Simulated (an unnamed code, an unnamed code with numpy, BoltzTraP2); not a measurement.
**Band extrema and thermoelectric coefficients of NaH**

How do electrons and holes move in NaH? Find the band edges, their curvature and the transport coefficients against doping.

Method: DFT PBEsol, scalar-relativistic, plane waves, PAW, in the unnamed code.

Most raw output is cut from this account.

### Step 1. The starting structure

The structure is cubic, space group Fm-3m (No. 225). Conventional cell: a = 4.880 Å, b = 4.880 Å, c = 4.880 Å, α = 90.00°, β = 90.00°, γ = 90.00°. Na has 6 H at 2.44 Å nearest. Nearest to H lie 6 Na at 2.44 Å. Farther neighbours are not listed.

As a file:

```cif
data_structure
_symmetry_space_group_name_H-M 'P 1'
_symmetry_Int_Tables_number 1
_cell_length_a 3.4507
_cell_length_b 3.4507
_cell_length_c 3.4507
_cell_angle_alpha 60.000
_cell_angle_beta 60.000
_cell_angle_gamma 60.000
_cell_volume 29.05
loop_
_atom_site_label
_atom_site_type_symbol
_atom_site_fract_x
_atom_site_fract_y
_atom_site_fract_z
_atom_site_occupancy
Na1 Na 0.00000 0.00000 0.00000 1
H2 H 0.50000 0.50000 0.50000 1
```

### Step 2. A first look on a coarse mesh

A cheap first run: it tells metal from semiconductor and sets the mesh and the occupations of what follows.

Contents of input.yaml:

```yaml
crystal:
  lattice:
    - [0.0, 2.44, 2.44]
    - [2.44, 0.0, 2.44]
    - [2.44, 2.44, 0.0]
  atoms:
    - { symbol: Na, position: [0.0, 0.0, 0.0] }
    - { symbol: H, position: [0.5, 0.5, 0.5] }
kpoints:
  mp_grid: { grid: [6, 6, 6] }
hamiltonian:
  xc: pbesol
scf:
  occupations: { method: gaussian, width: 0.1 }
output:
  forces: true
  stress: true
  eigenvalues: true
```

Run with:

```sh
dft run input.yaml --threads 2 --pin off --max-ram 5120MiB --backend cpu --events-out ev --progress --plain --runs-dir out
```

Elapsed: 0.29 s, on 2 threads of Arm Neoverse V2, shared host; peak memory 0.24 GiB; 0.45 s of CPU time.

A gap read on the k-mesh alone can miss the band edges.

Numbers from this step:

```
free energy                         : -1491.9046 eV
pressure                            : -1.186 GPa
energy per atom                     : -745.9523 eV
volume per atom                     : 14.53 Å³
VBM k                               : 0.1667, -0.5, -0.3333
CBM k                               : 0, 0, -0.5
gap on the ground-state mesh        : 3.568 eV
direct gap on the ground-state mesh : 4.405 eV
```

The cell starts stretched (-1.2 GPa), and the mesh shows a gap of 3.57 eV.

### Step 3. Relaxation

Gaps and masses hang on the geometry, which is therefore relaxed at this level first.

input.yaml, the sections that differ from step 2:

```yaml
kpoints:
  mp_grid: { grid: [8, 8, 8] }
scf:
  occupations: { method: gaussian, width: 0.02 }
output:
  forces: true
  stress: true
  eigenvalues: true
  write_density: true
  write_potential: true
  elf: true
  volumetric_format: npy
relax:
  adjacent_minimum: "off"
  f_tol: 0.005
  max_steps: 80
  cell: { stress_tol: 0.05 }
# crystal, hamiltonian: as in step 2
```

Elapsed: 1.3 s, on 2 threads; peak memory 0.26 GiB.

Relaxation path:

| step | energy less that of the first step (eV) | largest force component (eV/Å) | pressure (GPa) | volume (Å³) |
| --- | --- | --- | --- | --- |
| 1 | 0.0000 | 0.0000 | -1.19 | 29.05 |
| 2 | -0.0062 | 0.0000 | -0.22 | 27.77 |
| 3 | -0.0065 | 0.0000 | 0.02 | 27.50 |
| 4* | -0.0060 | 0.0000 | 0.01 | 27.50 |

Relaxation steps marked * repeat the geometry before them on a plane-wave basis chosen anew for their cell, so energy and pressure can jump there.

The run keeps the 48 symmetry operations that it works with, so distortions that break them were not tested.

| conventional cell, symmetrised | before | after | change |
| --- | --- | --- | --- |
| a (Å) | 4.880 | 4.791 | -1.8 % |
| b (Å) | 4.880 | 4.791 | -1.8 % |
| c (Å) | 4.880 | 4.791 | -1.8 % |
| volume (Å³/atom) | 14.53 | 13.75 | -5.3 % |

The relaxed structure:

```xyz
2
Lattice="0.0000 2.3957 2.3957 2.3957 0.0000 2.3957 2.3957 2.3957 0.0000" Properties=species:S:1:pos:R:3 pbc="T T T"
Na    0.0000    0.0000    0.0000
H     2.3957    2.3957    2.3957
```

This step gave:

```
free energy                         : -1491.9106 eV
pressure                            : 0.005400 GPa
energy per atom                     : -745.9553 eV
volume per atom                     : 13.75 Å³
VBM k                               : 0.25, -0.5, -0.25
gap on the ground-state mesh        : 3.607 eV
direct gap on the ground-state mesh : 4.518 eV
```

ELF in the ac plane of the conventional cell at fractional y = 0.000, with atoms of Na and H within 0.2 Å of it. It is the smooth field of the valence electrons, not physical close to the nuclei.

Ten even steps from '_' (0.03) to '@' (1.00), each cell a mean:
```
==++::__**@@@@@@@@@@::__====
++--____++@@@@@@@@%%::__::==
..______--++******==..______
::::..________________..::::
@@%%**..____::--..____==%%@@
@@@@%%::__--++++++..__**@@@@
@@@@@@::..++==::++--__**@@@@
@@@@@@::__======++::__**@@@@
@@@@%%::__::==++--____++@@@@
****==..______..______--++**
________..::::::::..________
--..____==%%@@@@%%**..____::
++++..__**@@@@@@@@%%::__--++
::++--__**@@@@@@@@@@::..++==
```
Columns run along a (4.8 Å), rows up along c (4.8 Å), edges of the conventional cell, whose origin can differ from the input's. Atoms in or near the plane, at fractional coordinates: Na at (0.00, 0.00), Na at (0.50, 0.50), H at (0.50, 0.00), H at (0.00, 0.50).

Valence density in the ac plane of the conventional cell at fractional y = 0.000, with atoms of Na and H within 0.2 Å of it. It is the smooth field of the valence electrons, not physical close to the nuclei.

Ten steps, logarithmic in the rise over the least value, from '0' (0 e/Å³) to '9' (18 e/Å³), each cell a mean:
```
97200133210158
53000112100025
10000000000001
00000000000000
11000023100001
22100378510012
42101599830023
32101589720013
21000255300011
00000011000000
00000000000000
31000011100002
85100122210037
98300234210159
```
Columns run along a (4.8 Å), rows up along c (4.8 Å), edges of the conventional cell, whose origin can differ from the input's. Atoms in or near the plane, at fractional coordinates: Na at (0.00, 0.00), Na at (0.50, 0.50), H at (0.50, 0.00), H at (0.00, 0.50).

Electrostatic potential energy in the ac plane of the conventional cell at fractional y = 0.000, with atoms of Na and H within 0.2 Å of it. With pseudopotentials it is smooth inside the atoms' cores, unlike the true potential.

Ten even steps from '0' (-61 eV) to '9' (5 eV), each cell a mean:
```
03899975899961
57999999999986
99999999999999
99999999999999
99999988899999
89999732589998
28999500289995
58999610389997
99999865799999
99999999999999
99999999999999
88999999999998
25899988999973
02899952899950
```
Columns run along a (4.8 Å; values clipped at the 3rd and 97th percentile), rows up along c (4.8 Å), edges of the conventional cell, whose origin can differ from the input's. Atoms in or near the plane, at fractional coordinates: Na at (0.00, 0.00), Na at (0.50, 0.50), H at (0.50, 0.00), H at (0.00, 0.50).

### Step 4. Tight relaxation

The runs that follow take small differences, which need a base closer to rest than an ordinary relaxation gives.

Contents of input.yaml:

```yaml
crystal:
  lattice:
    - [0.0, 2.3956887567, 2.3956887567]
    - [2.3956887567, 0.0, 2.3956887567]
    - [2.3956887567, 2.3956887567, 0.0]
  atoms:
    - { symbol: Na, position: [0.0, 0.0, 0.0] }
    - { symbol: H, position: [0.5, 0.5, 0.5] }
kpoints:
  mp_grid: { grid: [8, 8, 8] }
hamiltonian:
  xc: pbesol
scf:
  occupations: { method: fixed }
output:
  forces: true
  stress: true
  eigenvalues: true
relax:
  adjacent_minimum: "off"
  f_tol: 0.001
  max_steps: 60
  cell: { stress_tol: 0.01 }
```

The job ended after 0.67 s (2 threads; peak memory 0.25 GiB).

Little changed from the start: no atom moved by 0.005 Å and no cell edge by 0.1 %.

This step gave:

| Item | Value |
| --- | --- |
| pressure | 0.005401 GPa |

### Step 5. Bands over the whole zone

Transport needs the bands over the whole zone. They are solved at fixed density on 24×24×24 points, with empty bands.

input.yaml, the sections that differ from step 4:

```yaml
kpoints:
  mp_grid: { grid: [8, 8, 8] }
  band_path:
    path:
      - [[0.0, 0.0, 0.0], [0.5, 0.0, 0.5], [0.625, 0.25, 0.625]]
      - [[0.375, 0.375, 0.75], [0.0, 0.0, 0.0], [0.5, 0.5, 0.5], [0.5, 0.25, 0.75], [0.5, 0.0, 0.5]]
    npoints: 8
scf:
  occupations: { method: gaussian, width: 0.01 }
  n_extra_bands: 8
output:
  eigenvalues: true
  boltztrap: { nscf_kmesh: [24, 24, 24] }
checkpoint:
  read: start.run
  write: ck
  compress: false
  write_wavefunctions: false
  write_every: 100000
# crystal, hamiltonian: as in step 4
# relax: removed
```

It took 1.9 s on 2 threads; peak memory 0.29 GiB; 3.5 s of CPU time.

Electronic bands along the path, in eV, zero at the Fermi level of the run; v1 is the highest filled band, c1 the lowest empty one:

| point | v1 | c1 | c2 | c3 |
| --- | --- | --- | --- | --- |
| Γ | -5.59 | 8.84 | 13.76 | 13.76 |
| halfway | -4.21 | 5.72 | 9.67 | 10.15 |
| X | -1.99 | 2.65 | 8.05 | 8.85 |
| halfway | -1.95 | 2.83 | 6.21 | 9.00 |
| U | -1.93 | 3.36 | 4.44 | 9.45 |
| jump to K | -1.93 | 3.36 | 4.44 | 9.45 |
| halfway | -4.04 | 5.19 | 7.13 | 12.30 |
| Γ | -5.59 | 8.84 | 13.76 | 13.76 |
| halfway | -4.53 | 5.43 | 9.73 | 12.20 |
| L | -2.71 | 1.80 | 9.00 | 11.57 |
| halfway | -2.32 | 2.59 | 5.92 | 9.22 |
| W | -1.80 | 4.06 | 4.06 | 6.58 |
| halfway | -1.90 | 3.00 | 5.85 | 7.34 |
| X | -1.99 | 2.65 | 8.05 | 8.85 |

On this path the gap is indirect, 3.61 eV, with the valence top at W and the conduction bottom at L. The least direct gap is 4.52 eV.

### Step 6. Curvature at the band edges

Central differences along 13 directions give the curvature at each extremum. Two step lengths are used, which the caption names.

input.yaml, the sections that differ from step 5:

```yaml
kpoints:
  mp_grid: { grid: [8, 8, 8] }
output:
  eigenvalues: true
  eigenstates:
    kpoints:
      - [0.0, 0.0, -0.5]
      - [0.0, 0.003050286, -0.496949714]
      - [0.003050286, 0.0, -0.496949714]
      - [0.003050286, 0.003050286, -0.5]
      - [0.002156878, 0.002156878, -0.495686245]
      - [-0.002156878, 0.002156878, -0.5]
      - [0.002156878, 0.004313755, -0.497843122]
      - [-0.002156878, 0.0, -0.497843122]
      [... 151 more points cut here ...]
# crystal, hamiltonian, scf, checkpoint: as in step 5
```

Wall time 0.94 s (2 threads); peak memory 0.25 GiB.

Numbers from this step:

| Property | Result |
| --- | --- |
| gap | 3.607 eV |
| least direct gap at the extrema | 4.518 eV |

Principal masses from central differences at 0.008 and 0.03 1/Å; none where several bands meet, where no mass tensor could be fitted or where the gap at the point is too small for a parabola. Band extrema:

| band | point | k1 | k2 | k3 | valleys in the zone | degeneracy | E - E_VBM (eV) | direct gap there (eV) | m1 (m_e) | m2 (m_e) | m3 (m_e) | DOS mass of one valley (m_e) | conductivity mass (m_e) | non-parabolicity (1/eV) |
| --- | --- | --- | --- | --- | --- | --- | --- | --- | --- | --- | --- | --- | --- | --- |
| conduction | L | 0 | 0 | -0.5 | 4 | 1 | 3.607 | 4.518 | 0.223 | 0.999 | 0.999 | 0.606 | 0.462 | - |
| conduction | X | 0 | -0.5 | -0.5 | 3 | 1 | 4.459 | 4.646 | 0.328 | 1.17 | 1.17 | 0.768 | 0.632 | - |
| valence | W | 0.25 | -0.5 | -0.25 | 6 | 1 | 0 | 5.868 | 1.08 | 1.08 | 3.37 | 1.58 | 1.4 | - |

Cartesian directions of the cell. Directional masses, by row:

| band | point | branch from the edge | offset from the edge (eV) | m along 100 (m_e) | m along 010 (m_e) | m along 001 (m_e) | m along 110 (m_e) | m along 101 (m_e) | m along 011 (m_e) | m along 111 (m_e) |
| --- | --- | --- | --- | --- | --- | --- | --- | --- | --- | --- |
| conduction | L | 1 | 0 | 0.462 | 0.462 | 0.462 | 0.301 | 0.999 | 0.999 | 0.72 |
| conduction | X | 1 | 0 | 0.328 | 1.17 | 1.17 | 0.513 | 0.513 | 1.17 | 0.633 |
| valence | W | 1 | 0 | 1.08 | 3.37 | 1.08 | 1.63 | 1.08 | 1.63 | 1.4 |

The band alignment (eV, zero at the valence-band maximum):

|  | energy (eV) |
| --- | --- |
| conduction L | 3.61 |
| conduction X | 4.46 |
| valence W | 0.00 |

The refined gap is 3.607 eV, within a few meV of the value on the ground-state mesh.

### Step 7. Transport from the interpolated bands

The bands are interpolated by star functions and summed on a fine mesh. With rigid bands and one relaxation time τ, the Seebeck coefficient is free of τ and the conductivities scale with it.

This step: DFT PBEsol, scalar-relativistic, plane waves, PAW (unnamed code with numpy post-processing).

Numbers from this step:

```
hole density-of-states mass at 300 K     : 5.83 m_e, all valleys
electron density-of-states mass at 300 K : 1.53 m_e, all valleys; rough where light
gap used                                 : 3.607 eV
```

Rigid bands, constant relaxation time; rows that the mesh does not resolve are left out; x, y and z agree. Transport, by row, the first 40 of 48 rows:

| T (K) | doping (cm^-3, + holes) | mu - E_VBM (eV) | S x (uV/K) | sigma/tau x (1/(Ω m s)) | kappa_e/tau x (W/(m K s)) | S² sigma/tau x (W/(m K² s)) | R_H, B along z (cm³/C) | Lorenz number (1e-8 V²/K²) | conductivity mass (m_e) | minority/majority carriers | mean S with tau ~ 1/DOS (uV/K) |
| --- | --- | --- | --- | --- | --- | --- | --- | --- | --- | --- | --- |
| 300 | -1.00e21 | 3.838 | -45.7 | 5.76e19 | 4.06e14 | 1.20e11 | -0.00452 | 2.35 | 0.489 | 1.20e-65 | -29.6 |
| 300 | -3.00e20 | 3.707 | -95.4 | 1.78e19 | 1.15e14 | 1.62e11 | -0.015 | 2.15 | 0.475 | 6.30e-63 | -68.1 |
| 300 | -1.00e20 | 3.644 | -166.8 | 5.98e18 | 3.55e13 | 1.66e11 | -0.0446 | 1.98 | 0.472 | 2.10e-61 | -131.7 |
| 300 | -3.00e19 | 3.6 | -260.5 | 1.80e18 | 1.02e13 | 1.22e11 | -0.148 | 1.89 | 0.47 | 3.90e-60 | -220.2 |
| 300 | -1.00e19 | 3.568 | -352 | 6.00e17 | 3.35e12 | 7.44e10 | -0.443 | 1.86 | 0.469 | 4.00e-59 | -309.7 |
| 300 | -3.00e18 | 3.536 | -454.6 | 1.80e17 | 9.99e11 | 3.72e10 | -1.48 | 1.85 | 0.469 | 4.70e-58 | -411.5 |
| 300 | -1.00e18 | 3.507 | -548.9 | 6.01e16 | 3.33e11 | 1.81e10 | -4.43 | 1.85 | 0.469 | 4.30e-57 | -505.6 |
| 300 | -1.00e17 | 3.447 | -747.2 | 6.01e15 | 3.32e10 | 3.36e9 | -44.3 | 1.84 | 0.469 | 4.30e-55 | -703.8 |
| 300 | 1.00e17 | 0.2112 | 934.4 | 1.96e15 | 1.21e10 | 1.72e9 | 44.1 | 2.06 | 1.43 | 4.30e-55 | 867.1 |
| 300 | 1.00e18 | 0.1517 | 736 | 1.96e16 | 1.21e11 | 1.06e10 | 4.41 | 2.06 | 1.43 | 4.30e-57 | 668.7 |
| 300 | 3.00e18 | 0.1232 | 641.4 | 5.90e16 | 3.64e11 | 2.43e10 | 1.47 | 2.06 | 1.43 | 4.80e-58 | 574.1 |
| 300 | 1.00e19 | 0.0919 | 537.8 | 1.96e17 | 1.21e12 | 5.68e10 | 0.44 | 2.06 | 1.43 | 4.30e-59 | 470.7 |
| 300 | 3.00e19 | 0.0631 | 443.8 | 5.89e17 | 3.64e12 | 1.16e11 | 0.146 | 2.06 | 1.43 | 4.70e-60 | 376.9 |
| 300 | 1.00e20 | 0.0303 | 342.2 | 1.96e18 | 1.22e13 | 2.30e11 | 0.0434 | 2.07 | 1.44 | 3.90e-61 | 276.2 |
| 300 | 3.00e20 | -0.0025 | 253.4 | 5.87e18 | 3.67e13 | 3.77e11 | 0.0141 | 2.08 | 1.44 | 3.70e-62 | 189.8 |
| 300 | 1.00e21 | -0.0475 | 166.8 | 1.94e19 | 1.22e14 | 5.40e11 | 0.00382 | 2.1 | 1.45 | 1.90e-63 | 111.9 |
| 600 | -1.00e21 | 3.83 | -87.3 | 5.72e19 | 7.50e14 | 4.37e11 | -0.00454 | 2.18 | 0.492 | 7.80e-33 | -59.7 |
| 600 | -3.00e20 | 3.686 | -161.8 | 1.76e19 | 2.10e14 | 4.61e11 | -0.015 | 1.99 | 0.481 | 4.20e-31 | -125 |
| 600 | -1.00e20 | 3.604 | -246.5 | 5.90e18 | 6.69e13 | 3.59e11 | -0.0449 | 1.89 | 0.477 | 6.10e-30 | -205.4 |
| 600 | -3.00e19 | 3.533 | -346.4 | 1.78e18 | 1.97e13 | 2.13e11 | -0.149 | 1.85 | 0.476 | 8.10e-29 | -303.4 |
| 600 | -1.00e19 | 3.473 | -440 | 5.92e17 | 6.53e12 | 1.15e11 | -0.448 | 1.84 | 0.476 | 7.70e-28 | -396.3 |
| 600 | -3.00e18 | 3.41 | -543.4 | 1.78e17 | 1.95e12 | 5.25e10 | -1.49 | 1.83 | 0.476 | 8.70e-27 | -499.4 |
| 600 | -1.00e18 | 3.353 | -637.9 | 5.92e16 | 6.51e11 | 2.41e10 | -4.48 | 1.83 | 0.476 | 7.90e-26 | -593.9 |
| 600 | -1.00e17 | 3.234 | -836.3 | 5.92e15 | 6.51e10 | 4.14e9 | -44.8 | 1.83 | 0.476 | 7.90e-24 | -792.3 |
| 600 | 1.00e17 | 0.4833 | 1028 | 1.91e15 | 1.88e10 | 2.01e9 | 32.4 | 1.65 | 1.48 | 7.90e-24 | 985.1 |
| 600 | 1.00e18 | 0.3643 | 829.5 | 1.91e16 | 1.88e11 | 1.31e10 | 3.24 | 1.65 | 1.48 | 7.90e-26 | 786.7 |
| 600 | 3.00e18 | 0.3074 | 734.9 | 5.72e16 | 5.64e11 | 3.09e10 | 1.08 | 1.65 | 1.48 | 8.80e-27 | 692 |
| 600 | 1.00e19 | 0.2451 | 631.2 | 1.91e17 | 1.88e12 | 7.59e10 | 0.324 | 1.65 | 1.48 | 7.90e-28 | 588.4 |
| 600 | 3.00e19 | 0.188 | 536.6 | 5.72e17 | 5.64e12 | 1.65e11 | 0.108 | 1.65 | 1.48 | 8.70e-29 | 494.2 |
| 600 | 1.00e20 | 0.1248 | 433.3 | 1.90e18 | 1.88e13 | 3.58e11 | 0.0321 | 1.64 | 1.48 | 7.70e-30 | 391.8 |
| 600 | 3.00e20 | 0.0653 | 339.9 | 5.70e18 | 5.63e13 | 6.59e11 | 0.0105 | 1.64 | 1.48 | 8.10e-31 | 301.1 |
| 600 | 1.00e21 | -0.0063 | 239.8 | 1.89e19 | 1.86e14 | 1.09e12 | 0.00293 | 1.64 | 1.49 | 6.10e-32 | 210.2 |
| 900 | -1.00e21 | 3.814 | -122.2 | 5.67e19 | 1.05e15 | 8.47e11 | -0.00455 | 2.07 | 0.497 | 9.50e-22 | -87.7 |
| 900 | -3.00e20 | 3.652 | -207.7 | 1.74e19 | 3.00e14 | 7.48e11 | -0.0151 | 1.92 | 0.487 | 2.60e-20 | -166.6 |
| 900 | -1.00e20 | 3.546 | -296.5 | 5.82e18 | 9.74e13 | 5.12e11 | -0.0451 | 1.86 | 0.484 | 3.00e-19 | -252.8 |
| 900 | -3.00e19 | 3.445 | -398.1 | 1.75e18 | 2.89e13 | 2.77e11 | -0.15 | 1.84 | 0.483 | 3.70e-18 | -353.3 |
| 900 | -1.00e19 | 3.357 | -492.1 | 5.84e17 | 9.61e12 | 1.41e11 | -0.451 | 1.83 | 0.483 | 3.40e-17 | -447.1 |
| 900 | -3.00e18 | 3.263 | -595.7 | 1.75e17 | 2.88e12 | 6.21e10 | -1.5 | 1.83 | 0.483 | 3.80e-16 | -550.5 |
| 900 | -1.00e18 | 3.178 | -690.3 | 5.84e16 | 9.60e11 | 2.78e10 | -4.51 | 1.83 | 0.483 | 3.50e-15 | -645.1 |
| 900 | -1.00e17 | 2.999 | -888.7 | 5.84e15 | 9.60e10 | 4.61e9 | -45.1 | 1.83 | 0.483 | 3.50e-13 | -843.4 |

Mean of the diagonal. Seebeck coefficient against p-type doping:

| p-type doping (cm^-3) | 300 K (μV/K) | 600 K (μV/K) | 900 K (μV/K) |
| --- | --- | --- | --- |
| 1.0e17 | 934 | 1028 | 1067 |
| 1.0e18 | 736 | 830 | 869 |
| 3.0e18 | 641 | 735 | 774 |
| 1.0e19 | 538 | 631 | 670 |
| 3.0e19 | 444 | 537 | 576 |
| 1.0e20 | 342 | 433 | 472 |
| 3.0e20 | 253 | 340 | 378 |
| 1.0e21 | 167 | 240 | 275 |

[end of part 1 of 2]

[Launcher and loader lines and one remark on files are left out of these logs.]

[Logs are printed without paths, hosts, clocks, repeated set-up lines and the standing remarks that a program may print on its own settings, such as how far it seeks lower states.]

[Hosts, paths, dates, database ids (printed as entryN), source tags and the programs' standing remarks are cut or masked in the printed files.]
